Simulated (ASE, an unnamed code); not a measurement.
## Structural relaxation of H2C4SCl2O2 (C2/c) (176 atoms)

How does H2C4SCl2O2 (C2/c) (176 atoms) relax, and what do bonds, charges and levels look like afterwards?

Method: Kohn-Sham DFT, PBE+D4, PAW (set soft_2), plane waves, in the unnamed code.

This is a report of a sequence of runs, with most program output left out.

## 1. The structure

The cell holds 176 atoms: 32 H, 64 C, 16 S, 32 Cl and 32 O. Its edges and angles: a = 15.176 Å, b = 10.584 Å, c = 17.490 Å, α = 90.0°, β = 90.3°, γ = 90.0°. It derives from H2C4SCl2O2 (C2/c), repeated 2×1×2. H2C4SCl2O2, space group C2/c, structure from the Crystallography Open Database, 2 x 1 x 2 conventional cells; every coordinate displaced by a Gaussian of 0.01 Å.

Limits known from the start: Only the Γ point is sampled, in a cell whose shortest periodic width is 11 Å.

## 2. Single point at the start

A single point comes first, to see the forces before anything moves.

Contents of input.yaml:

```yaml
crystal:
  lattice:
    - [15.176, 0.0, 0.0]
    - [0.0, 10.584, 0.0]
    - [-0.08395, 0.0, 17.4898]
  atoms:
    - { symbol: H, position: [0.31965, 0.35044, 0.08781] }
    - { symbol: H, position: [0.18059, 0.34923, 0.16178] }
    - { symbol: H, position: [0.07082, 0.85139, 0.08884] }
    - { symbol: H, position: [0.43006, 0.85088, 0.16275] }
    - { symbol: H, position: [0.18031, 0.64918, 0.41135] }
    - { symbol: H, position: [0.31843, 0.64855, 0.33794] }
    - { symbol: H, position: [0.43069, 0.14861, 0.41189] }
    - { symbol: H, position: [0.07051, 0.14867, 0.33689] }
    - { symbol: C, position: [0.07163, 0.03842, 0.08725] }
    - { symbol: C, position: [0.42964, 0.03842, 0.16234] }
    - { symbol: C, position: [0.32019, 0.53689, 0.0874] }
    - { symbol: C, position: [0.17952, 0.5369, 0.16298] }
    - { symbol: C, position: [0.42891, 0.96341, 0.41254] }
    - { symbol: C, position: [0.06989, 0.96248, 0.33692] }
    - { symbol: C, position: [0.17961, 0.46227, 0.41269] }
    - { symbol: C, position: [0.32031, 0.46344, 0.33812] }
    - { symbol: C, position: [0.04291, 0.92452, 0.103] }
    - { symbol: C, position: [0.45961, 0.92508, 0.14709] }
    - { symbol: C, position: [0.29108, 0.42431, 0.10242] }
    - { symbol: C, position: [0.209, 0.42344, 0.14679] }
    - { symbol: C, position: [0.45867, 0.07489, 0.39678] }
    - { symbol: C, position: [0.04283, 0.0742, 0.35404] }
    - { symbol: C, position: [0.21013, 0.5754, 0.39708] }
    - { symbol: C, position: [0.29192, 0.57662, 0.35272] }
    - { symbol: S, position: [0.24998, 0.65674, 0.12463] }
    - { symbol: S, position: [0.99962, 0.15639, 0.12437] }
    - { symbol: S, position: [0.25039, 0.34375, 0.37543] }
    - { symbol: S, position: [0.0002, 0.84515, 0.37446] }
    - { symbol: Cl, position: [0.16057, 0.08823, 0.03774] }
    - { symbol: Cl, position: [0.33829, 0.08767, 0.21008] }
    - { symbol: Cl, position: [0.41229, 0.58687, 0.03768] }
    - { symbol: Cl, position: [0.08848, 0.58749, 0.21143] }
    [... 138 atom lines left out ...]
    - { symbol: O, position: [0.95739, 0.2234, 0.56459] }
    - { symbol: O, position: [0.54117, 0.22463, 0.685] }
    - { symbol: O, position: [0.79221, 0.2769, 0.93514] }
    - { symbol: O, position: [0.70808, 0.27592, 0.81456] }
    - { symbol: O, position: [0.54207, 0.77605, 0.93444] }
    - { symbol: O, position: [0.95837, 0.775, 0.81565] }
kpoints:
  mp_grid: { grid: [1, 1, 1] }
hamiltonian:
  xc: pbe
  dispersion: d4
scf:
  occupations: { method: fixed }
output:
  forces: true
  stress: true
  populations: intrinsic
  dos:
    method: { smearing: { sigma: 0.1 } }
    de: 0.1
    projected: { site_lists: { C: [C], Cl: [Cl], H: [H], O: [O], S: [S] } }
  eigenvalues: true
```

Command:

```bash
$ dft run input.yaml --threads 4 --pin off --max-ram 8192MiB --backend cpu --events-out ev --progress --plain --runs-dir out
```

The job ended after 70 s (4 threads of Arm Neoverse V2, shared host; peak memory 4.2 GiB).

The run gave:

- free energy: -83647.6554 eV
- free energy per atom: -475.2708 eV/atom
- SCF cycles: 10
- pressure: 8.417 GPa
- r.m.s. force component: 2.993 eV/Å
- longest force: 12.78 eV/Å
- Fermi energy: 1.3 eV
- gap (highest filled to lowest empty level): 2.464 eV

The r.m.s. force component of 3.0 eV/Å and the pressure of 8.4 GPa set the starting point.

Length of the force by element:

| element | coordination | atoms | mean length of the force (eV/Å) | spread | least | most |
| --- | --- | --- | --- | --- | --- | --- |
| C | all | 64 | 4.89 | 2.99 | 0.178 | 12.8 |
| Cl | all | 32 | 0.278 | 0.203 | 0.0356 | 0.786 |
| H | all | 32 | 8.69 | 1.22 | 6.65 | 12.6 |
| O | all | 32 | 1.77 | 0.664 | 0.583 | 3.49 |
| S | all | 16 | 1.63 | 0.449 | 0.691 | 2.44 |

## 3. Cell and atoms relaxed

Cell and atoms are freed together, to release stress as well as forces.

input.yaml, the sections that differ from step 2:

```yaml
output:
  forces: true
relax:
  f_tol: 0.03
  max_steps: 124
  cell: {}
# crystal, kpoints, hamiltonian, scf: as in step 2
```

Elapsed: 6.3 min, on 4 threads; peak memory 3.7 GiB; 24 min of CPU time.

Relaxation path:

```
step  energy less that of the first step (eV)  largest force component (eV/Å)  pressure (GPa)  volume (Å³)
   1                                   0.0000                         10.7262            8.42      2809.26
   2                                 -20.2346                          1.8289            3.43      2606.16
   3                                 -21.4343                          0.7862            0.63      2854.89
   4                                 -22.0152                          0.5124            0.33      2758.67
   5                                 -22.1409                          0.2445            0.05      2742.93
   6                                 -22.2207                          0.0351            0.05      2714.04
   7                                 -22.2119                          0.0042            0.00      2721.78
  8*                                 -22.1007                          0.0043           -0.08      2721.78
   9                                 -22.1588                          0.0050           -0.01      2697.32
  10                                 -22.1724                          0.0070            0.00      2690.25
 11*                                 -22.1225                          0.0069           -0.01      2690.25
```

Relaxation steps marked * repeat the geometry before them on a plane-wave basis chosen anew for their cell, so energy and pressure can jump there.

```csv
cell as run,before,after,change
a (Å),15.176,15.421,+1.6 %
b (Å),10.584,10.289,-2.8 %
c (Å),17.490,16.959,-3.0 %
β (°),90.28,91.18,+1.0 %
volume (Å³/atom),15.96,15.29,-4.2 %
```

The atoms that moved most (Å, as changes of fractional coordinates times the final cell):

```csv
atom,dx,dy,dz,length
H47,0.046,-0.208,-0.027,0.214
H96,0.063,0.203,-0.017,0.213
H140,0.074,0.196,-0.037,0.213
H6,0.077,0.197,-0.024,0.212
H52,0.051,0.201,-0.024,0.209
H46,-0.066,-0.196,0.025,0.209
H7,-0.062,0.196,0.026,0.207
H93,-0.068,0.193,0.025,0.207
```

The relaxation changed the energy by -126 meV/atom, and atoms moved by 0.11 Å r.m.s., 0.21 Å at most.

## 4. Structure statistics after relaxation

Density 1.83 g/cm³, 15.29 Å³ an atom.

Pair distribution functions g(r), in bins of 0.2 Å:

```
r (Å)  total    C-C  C-Cl    C-H   C-O    C-S  Cl-Cl
 1.00   1.92   0.00  0.00  14.45  0.00   0.00   0.00
 1.20   0.00   0.00  0.00   0.00  0.00   0.00   0.00
 1.40   2.79  13.40  0.00   0.00  0.00   0.00   0.00
 1.60   0.79   0.00  5.95   0.00  0.00   0.00   0.00
 1.80   0.70   0.00  0.00   0.00  0.00  10.60   0.00
 2.00   0.00   0.00  0.00   0.00  0.00   0.00   0.00
 2.20   0.94   0.00  0.00   7.08  0.00   0.00   0.00
 2.40   0.97   2.96  0.00   0.00  0.00   0.00   0.00
 2.60   1.60   1.26  0.00   0.00  4.67   5.05   0.00
 2.80   0.29   0.00  2.17   0.00  0.00   0.00   0.00
 3.00   0.48   0.00  0.00   0.00  0.00   0.00   0.00
 3.20   0.94   0.00  0.00   0.00  1.61   0.00   0.00
 3.40   0.58   0.00  0.00   1.47  1.51   0.00   0.00
 3.60   1.45   1.24  1.24   1.27  2.69   0.00   2.62
 3.80   1.38   0.58  0.00   1.11  2.29   0.00   4.58
 4.00   1.31   1.54  5.29   0.00  1.00   2.06   0.00
 4.20   0.74   0.00  0.94   0.00  0.00   3.75   0.00
 4.40   0.80   0.90  1.73   2.54  0.00   0.00   0.00
 4.60   1.27   2.42  0.80   0.77  1.61   0.00   3.13
 4.80   1.34   0.00  0.70   2.17  1.41   2.96   0.00
 5.00   0.75   0.00  0.65   0.69  1.34   0.00   0.00
 5.20   0.73   0.62  1.24   1.25  0.00   1.23   0.00
 5.40   0.84   0.29  1.16   0.57  1.15   1.14   1.11
 5.60   1.09   1.89  1.04   0.00  2.13   1.09   0.00
 5.80   0.69   0.98  1.00   0.49  0.99   0.00   0.98
 6.00   0.83   0.23  0.46   1.37  0.94   0.00   1.84
 6.20   0.85   0.88  0.94   1.77  0.00   0.00   0.85
 6.40   1.73   2.03  1.16   1.22  0.82   1.67   3.24
```

## 5. Single point at the relaxed geometry

The electronic structure is read at the final geometry, in a run of its own.

Contents of input.yaml:

```yaml
crystal:
  lattice:
    - [15.42027, 0.00069, -0.11754]
    - [0.00048, 10.28892, 0.00063]
    - [-0.22076, 0.00103, 16.95797]
  atoms:
    - { symbol: H, position: [0.32346, 0.3325, 0.08653] }
    - { symbol: H, position: [0.17677, 0.33245, 0.16336] }
    - { symbol: H, position: [0.07345, 0.83248, 0.08647] }
    - { symbol: H, position: [0.42669, 0.83246, 0.16357] }
    - { symbol: H, position: [0.17671, 0.66768, 0.41342] }
    - { symbol: H, position: [0.32338, 0.66766, 0.33657] }
    - { symbol: H, position: [0.42668, 0.16764, 0.41337] }
    - { symbol: H, position: [0.07334, 0.1676, 0.33663] }
    - { symbol: C, position: [0.07206, 0.04042, 0.0875] }
    - { symbol: C, position: [0.42803, 0.0404, 0.16247] }
    - { symbol: C, position: [0.32212, 0.54044, 0.08762] }
    - { symbol: C, position: [0.17811, 0.54039, 0.16239] }
    - { symbol: C, position: [0.42805, 0.9597, 0.41239] }
    - { symbol: C, position: [0.07203, 0.95966, 0.33765] }
    - { symbol: C, position: [0.17802, 0.45973, 0.41236] }
    - { symbol: C, position: [0.32199, 0.45972, 0.33753] }
    - { symbol: C, position: [0.04107, 0.92163, 0.10362] }
    - { symbol: C, position: [0.45905, 0.92162, 0.1464] }
    - { symbol: C, position: [0.2911, 0.42167, 0.1037] }
    - { symbol: C, position: [0.20913, 0.42163, 0.14624] }
    - { symbol: C, position: [0.45904, 0.07847, 0.39625] }
    - { symbol: C, position: [0.04101, 0.07841, 0.35379] }
    - { symbol: C, position: [0.20905, 0.5785, 0.39625] }
    - { symbol: C, position: [0.29101, 0.57849, 0.3537] }
    - { symbol: S, position: [0.25011, 0.66235, 0.12504] }
    - { symbol: S, position: [5.0e-05, 0.16231, 0.12494] }
    - { symbol: S, position: [0.24998, 0.33778, 0.37491] }
    - { symbol: S, position: [4.0e-05, 0.83769, 0.37503] }
    - { symbol: Cl, position: [0.16257, 0.08831, 0.04079] }
    - { symbol: Cl, position: [0.3375, 0.08828, 0.20917] }
    - { symbol: Cl, position: [0.41264, 0.58831, 0.04092] }
    - { symbol: Cl, position: [0.0876, 0.58819, 0.20912] }
    [... 138 atom lines left out ...]
    - { symbol: O, position: [0.9582, 0.23475, 0.56109] }
    - { symbol: O, position: [0.54177, 0.23478, 0.68886] }
    - { symbol: O, position: [0.79185, 0.26523, 0.93888] }
    - { symbol: O, position: [0.70825, 0.26529, 0.81106] }
    - { symbol: O, position: [0.54192, 0.76538, 0.93896] }
    - { symbol: O, position: [0.95822, 0.76533, 0.81116] }
kpoints:
  mp_grid: { grid: [1, 1, 1] }
hamiltonian:
  xc: pbe
  dispersion: d4
scf:
  occupations: { method: fixed }
output:
  forces: true
  stress: true
  populations: true
  dos:
    method: { smearing: { sigma: 0.1 } }
    de: 0.1
    projected: { site_lists: { C: [C], Cl: [Cl], H: [H], O: [O], S: [S] } }
  eigenvalues: true
  write_density: true
  write_potential: true
  volumetric_format: npy
```

It took 71 s on 4 threads; peak memory 4 GiB.

Numbers from this run:

| Quantity | Value |
| --- | --- |
| free energy | -83669.7779 eV |
| free energy per atom | -475.3965 eV/atom |
| SCF cycles | 9 |
| pressure | -0.01071 GPa |
| r.m.s. force component | 0.00329 eV/Å |
| longest force | 0.01401 eV/Å |
| Fermi energy | 1.855 eV |
| gap (highest filled to lowest empty level) | 2.195 eV |
| spilling of the projection | 0.01609 |

Löwdin charges by element (they lack the spilled electrons, 0.073 e an atom on average):

| element | coordination | atoms | mean charge (e) | spread | least | most |
| --- | --- | --- | --- | --- | --- | --- |
| C | all | 64 | -0.141 | 0.0426 | -0.184 | -0.0986 |
| Cl | all | 32 | 0.114 | 1.0e-4 | 0.114 | 0.114 |
| H | all | 32 | 0.238 | 0 | 0.238 | 0.238 |
| O | all | 32 | -0.705 | 0 | -0.705 | -0.705 |
| S | all | 16 | 2.08 | 1.0e-4 | 2.08 | 2.08 |

States in the cell by windows of 1 eV, zero at the Fermi level; the larger projections on atomic orbitals stand beside the total:

```
from (eV)  to (eV)  total   C p  Cl p   O p   S p   C s  Cl s
      -18      -17   62.3   5.0   2.0   0.1   2.8  19.5  30.1
      -17      -16    1.7   0.2   0.1   0.0   0.0   0.3   1.0
      -16      -15   32.0   9.6   0.0   0.0   1.3   7.1  12.0
      -15      -13    0.0   0.0   0.0   0.0   0.0   0.0   0.0
      -13      -12   64.0  15.7   1.3   1.1   4.8  21.5   6.6
      -12      -10    0.0   0.0   0.0   0.0   0.0   0.0   0.0
      -10       -9   31.8  10.8   2.3   2.1   8.4   4.1   1.3
       -9       -8   32.5  10.9   4.5   3.5   0.3   4.7   2.4
       -8       -7   31.7  10.9   6.8   3.9   1.2   1.0   2.4
       -7       -6   94.7  23.3  16.7  28.0  11.8   1.5   2.1
       -6       -5   63.2  32.6   8.9   6.4   2.3   1.8   0.6
       -5       -4   62.9  26.9  22.7   9.9   0.7   0.2   0.1
       -4       -3   66.1   9.0  27.9  24.6   0.7   1.1   0.1
       -3       -2  124.7  14.9  45.0  59.9   1.0   0.5   0.1
       -2       -1   36.4   8.1  13.9  11.2   0.4   0.7   0.0
       -1        0   30.6  20.1   8.9   1.3   0.0   0.0   0.0
        0        1    1.4   0.9   0.5   0.0   0.0   0.0   0.0
        1        2    0.1   0.0   0.0   0.0   0.0   0.0   0.0
        2        3   31.9  23.1   2.6   3.0   1.6   0.0   0.0
        3        4    0.4   0.1   0.1   0.0   0.0   0.1   0.0
        4        5   35.1   7.1   9.1   1.1   2.8   6.9   1.3
```

With fixed occupations the program's Fermi level is the highest filled level; weight inside the gap is the broadening of levels at its edges.

Between -23 and -18 eV lie 64 more states.

The levels nearest the highest filled one (over half full), pooled over k-points and spins:

```
level less the highest filled one (eV)  occupation
                                -0.297           2
                                -0.297           2
                                -0.218           2
                                -0.145           2
                               -1.0e-4           2
                                     0           2
                                  2.20           0
                                  2.21           0
                                  2.21           0
                                  2.22           0
                                  2.22           0
                                  2.24           0
```

Electrostatic potential energy in the ac plane at fractional y = 0.078, with atoms of C and Cl within 0.2 Å of it. With pseudopotentials it is smooth inside the atoms' cores, unlike the true potential.

Values in eV, 13 rows by 16 columns, each cell a mean:
```
  5   7   5   6   8   7   5  -3   5   7   5   6   8   7   5  -3
-25  -6   7   8   8   7   0 -32 -25  -6   7   8   8   7   0 -32
 -6   2   7   8   7   6   7   6  -6   1   7   8   7   6   7   6
  6   7   8   7  -4 -37  -8   3   6   7   8   7  -4 -37  -8   3
 -4   1   6   7   5  -8 -16 -14  -4   1   6   7   5  -8 -16 -14
 -6 -22 -28  -8   7   7   6   3  -6 -22 -28  -8   7   7   6   3
  7   4 -15  -3   7   8   7   7   7   4 -15  -3   7   8   7   7
 -3   4   7   8   8   7   0 -29  -3   4   7   8   8   7   0 -29
-29  -9   7   8   8   7   5  -6 -29  -9   7   8   8   7   5  -6
  6   7   7   8   3 -11   3   7   6   7   7   8   3 -11   3   7
  3   6   7   7  -3 -34 -20  -9   3   6   7   7  -3 -34 -20  -9
-10 -18  -3   4   7   6   0  -5 -10 -18  -3   4   7   6   0  -5
  3  -6 -39 -14   7   8   7   6   3  -6 -39 -14   7   8   7   6
```
Columns run along a (15.4 Å; values clipped at the 3rd and 97th percentile), rows up along c (17.0 Å). Atoms in or near the plane, at fractional coordinates: C at (0.46, 0.40), C at (0.04, 0.35), Cl at (0.16, 0.04), Cl at (0.34, 0.21), C at (0.46, 0.90), C at (0.04, 0.85), Cl at (0.16, 0.54), Cl at (0.34, 0.71), C at (0.96, 0.40), C at (0.54, 0.35), Cl at (0.66, 0.04), Cl at (0.84, 0.21), C at (0.96, 0.90), C at (0.54, 0.85) and more.

Valence density in the ac plane at fractional y = 0.078, with atoms of C and Cl within 0.2 Å of it. It is the smooth field of the valence electrons, not physical close to the nuclei.

Values in e/Å³, 13 rows by 16 columns, each cell a mean:
```
0.1 0.1 0.2 0.1 0.0 0.0 0.1 0.4 0.1 0.1 0.2 0.1 0.0 0.0 0.1 0.4
1.3 0.5 0.0 0.0 0.0 0.0 0.4 1.3 1.3 0.5 0.0 0.0 0.0 0.0 0.4 1.3
0.5 0.3 0.0 0.0 0.0 0.1 0.1 0.1 0.5 0.3 0.0 0.0 0.0 0.1 0.1 0.1
0.0 0.0 0.0 0.0 0.5 1.2 0.7 0.2 0.0 0.0 0.0 0.0 0.5 1.2 0.8 0.2
0.5 0.3 0.1 0.0 0.2 0.7 0.9 1.0 0.5 0.3 0.1 0.0 0.2 0.7 0.9 1.0
0.6 1.1 1.1 0.7 0.0 0.0 0.1 0.2 0.6 1.1 1.1 0.7 0.0 0.0 0.1 0.2
0.0 0.2 0.9 0.4 0.0 0.0 0.0 0.1 0.0 0.2 0.9 0.4 0.0 0.0 0.0 0.1
0.6 0.2 0.0 0.0 0.0 0.0 0.4 1.2 0.6 0.2 0.0 0.0 0.0 0.0 0.4 1.2
1.3 0.6 0.0 0.0 0.0 0.0 0.1 0.6 1.3 0.6 0.0 0.0 0.0 0.0 0.1 0.6
0.1 0.0 0.0 0.0 0.2 0.8 0.3 0.0 0.1 0.0 0.0 0.0 0.2 0.8 0.3 0.0
0.2 0.1 0.0 0.0 0.5 1.2 1.2 0.7 0.2 0.1 0.0 0.0 0.5 1.2 1.2 0.7
0.8 0.9 0.5 0.2 0.0 0.1 0.3 0.6 0.8 0.9 0.5 0.2 0.0 0.1 0.3 0.6
0.2 0.7 1.3 0.8 0.0 0.0 0.0 0.0 0.2 0.7 1.3 0.8 0.0 0.0 0.0 0.0
```
Columns run along a (15.4 Å), rows up along c (17.0 Å). Atoms in or near the plane, at fractional coordinates: C at (0.46, 0.40), C at (0.04, 0.35), Cl at (0.16, 0.04), Cl at (0.34, 0.21), C at (0.46, 0.90), C at (0.04, 0.85), Cl at (0.16, 0.54), Cl at (0.34, 0.71), C at (0.96, 0.40), C at (0.54, 0.35), Cl at (0.66, 0.04), Cl at (0.84, 0.21), C at (0.96, 0.90), C at (0.54, 0.85) and more.

Mean Löwdin charges: C -0.14, Cl +0.11, H +0.24, O -0.70, S +2.08 e (they miss 1.6 % of the electrons, so they add up to more than the cell's charge). The largest share in the top eV of filled states is C p (66 % of the projected weight), and in the lowest eV of empty states C p (76 % of the projected weight).

A closer look about S157, one of the 16 S atoms: 11 atoms, nearest first, numbered in the order of the input, with positions taken from that point.

```csv
atom,x,y,z,distance (Å),Löwdin charge (e)
S157,0.00,0.00,0.00,0.00,2.08
O170,0.63,0.74,1.08,1.45,-0.70
O169,-0.63,0.75,-1.08,1.45,-0.70
C143,1.12,-1.26,-0.64,1.80,-0.18
C144,-1.12,-1.25,0.64,1.80,-0.18
C152,-0.64,-2.48,0.37,2.58,-0.10
C151,0.63,-2.48,-0.37,2.58,-0.10
Cl163,2.52,-0.76,-1.45,3.01,0.11
Cl164,-2.53,-0.76,1.45,3.01,0.11
H136,2.72,1.75,0.63,3.29,0.24
H135,-2.72,1.75,-0.63,3.29,0.24
```

## 6. Results

| Quantity | Value |
| --- | --- |
| energy change in the relaxation | -125.7 meV/atom |
| r.m.s. displacement | 0.108 Å |
| largest displacement | 0.214 Å |
| free energy per atom | -475.3965 eV/atom |
| density | 1.827 g/cm³ |
| pressure | -0.01071 GPa |
| r.m.s. force component | 0.00329 eV/Å |
| gap (highest filled to lowest empty level) | 2.195 eV |
| wall time of the 3 DFT runs | 8.6 min |

**Reading.** Relaxation lowers the energy by 126 meV/atom and moves atoms by 0.11 Å r.m.s.; the r.m.s. force component goes from 3.0 to 0.0033 eV/Å, the pressure goes from 8.4 to -0.011 GPa, and the gap from 2.46 to 2.20 eV. Displacements are taken in the final cell, so they leave out its strain. The cell shrank by 4.2 % in volume. First to last step the energy falls by 22.122 eV, across changes of basis; the largest move, 0.21 Å, is that of H47, with 3 other atoms within 2 % of it. The highest filled and lowest empty levels differ by 2.20 eV at Γ alone; the mesh holds the band edges only if they fold onto it, so the gap at this level can be narrower or closed, while semilocal functionals tend to narrow gaps against experiment.

**Limits.** Forces of over 1 eV/Å at the start, largest on H, show that the listed positions lie far from a minimum at this level.

[Logs are printed without paths, hosts, clocks, repeated set-up lines and the standing remarks that a program may print on its own settings, such as how far it seeks lower states.]

[Hosts, paths, dates, database ids (printed as entryN), source tags and the programs' standing remarks are cut or masked in the printed files.]
